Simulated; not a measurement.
Computed results, one entry a study.

**Optical response of a layer of TiTe2**

The cell holds 3 atoms: 2 Te and 1 Ti. Cell: a = 3.746 Å, b = 3.746 Å, c = 18.500 Å, α = 90.0°, β = 90.0°, γ = 60.0°. It derives from TiTe2. One layer cut from layered TiTe2. Vacuum lies along c.

```
Te Ti
1.0
     3.74598    0.00000    0.00000
     1.87299    3.24411    0.00000
     0.00000    0.00000   18.50000
Te Ti
2 1
Direct
  0.00000 0.00000 0.59456
  0.66667 0.66667 0.40544
  0.33333 0.33333 0.50000
```

```yaml
method: DFT, PBE, plane-wave PAW, default files, scalar-relativistic, independent-particle optical response without local fields (and 2 further levels or steps)
program: unnamed code
settings_of_one_run: response mesh 21×21×1, line width 0.05 eV, carrier damping 0.1 eV, cutoff 420 eV, Fermi-Dirac occupations, smearing width 0.1 eV, geometry relaxed
cost: 3 runs, 49 s in all on 4 threads of Intel Xeon Platinum 8375C at 2.90GHz (Ice Lake), shared host (the runs of this entry)
notes: Values taken over the cell’s volume include its vacuum. The program’s warnings: optics band completion and optics on partly filled bands. The Fermi-Dirac width of 0.1 eV acts as an electron temperature of 1200 K in the carriers’ term. The carriers’ damping of 0.1 eV is typed, not computed; it shapes the response at the lowest energies. Spin-orbit coupling is left out although heavy atoms are present.
gap_on_the_path: 0 eV
strongest_absorbance_peak: 7.67 eV
peak_absorbance: 18.2 %
```

At this level (PBE, independent particles) the TiTe2 sheet is metallic or nearly so and absorbs 6.0 % of green light at normal incidence. In the base run the highest peak of the absorbance, the carriers’ rise at the lowest energies apart, is 18.2 % of normally incident light, at 7.67 eV (E ∥ x, up to 12 eV).

[Logs are printed without paths, hosts, clocks, repeated set-up lines and the standing remarks that a program may print on its own settings, such as how far it seeks lower states.]

[Hosts, paths, dates, database ids (printed as entryN), source tags and the programs' standing remarks are cut or masked in the printed files.]
